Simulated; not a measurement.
The system is NaH, space group Fm-3m.

It takes space group Fm-3m (No. 225, cubic). The conventional cell has a = 4.791 Å, b = 4.791 Å, c = 4.791 Å, α = 90.00°, β = 90.00°, γ = 90.00°. Nearest to Na lie 6 H at 2.40 Å. Nearest to H lie 6 Na at 2.40 Å. Farther neighbours are not listed.

```xyz
2
Lattice="0.0000 2.3957 2.3957 2.3957 0.0000 2.3957 2.3957 2.3957 0.0000" Properties=species:S:1:pos:R:3 pbc="T T T"
Na    0.0000    0.0000    0.0000
H     2.3957    2.3957    2.3957
```

Computed with an electronic-structure code: DFT PBEsol, scalar-relativistic, plane waves, PAW. Settings: cutoff 420 eV, 8×8×8 k-mesh, fixed occupations, 4×4×4 q-mesh.

Give the U (Cartesian) at 300 K at this level of theory.

The lightest atom, H, moves most. Mean U (Cartesian) at 300 K: Na1 0.0182, H2 0.0310 Å².

U (Cartesian) at 300 K (Å²), principal values of the symmetric part by kind of site:

```csv
atom,atoms with these values,low,middle,high,mean
Na1,1,0.0182,0.0182,0.0182,0.0182
H2,1,0.0310,0.0310,0.0310,0.0310
```

In full for H2:

```
0.0310 0.0000 0.0000
0.0000 0.0310 0.0000
0.0000 0.0000 0.0310
```

Measured cost of this study's runs, whether or not they are used above (PBEsol, NaH, 2 atoms, cutoff 420 eV), all on 2 threads of Arm Neoverse V1, shared host:

| run | k-mesh | q-mesh | runs | wall time |
| --- | --- | --- | --- | --- |
| SCF | 6×6×6 | – | 1 | 0.35 s |
| cell relaxation | 8×8×8 | – | 2 | 0.86 to 1.6 s each |
| DFPT phonons | 8×8×8 | 4×4×4 | 6 | 44 to 46 s each |
| SCF | 8×8×8 | – | 5 | 0.42 to 0.44 s each |

[Logs are printed without paths, hosts, clocks, repeated set-up lines and the standing remarks that a program may print on its own settings, such as how far it seeks lower states.]

[Hosts, paths, dates, database ids (printed as entryN), source tags and the programs' standing remarks are cut or masked in the printed files.]

[A step with changed settings may run another functional than the one named; its input shows which.]
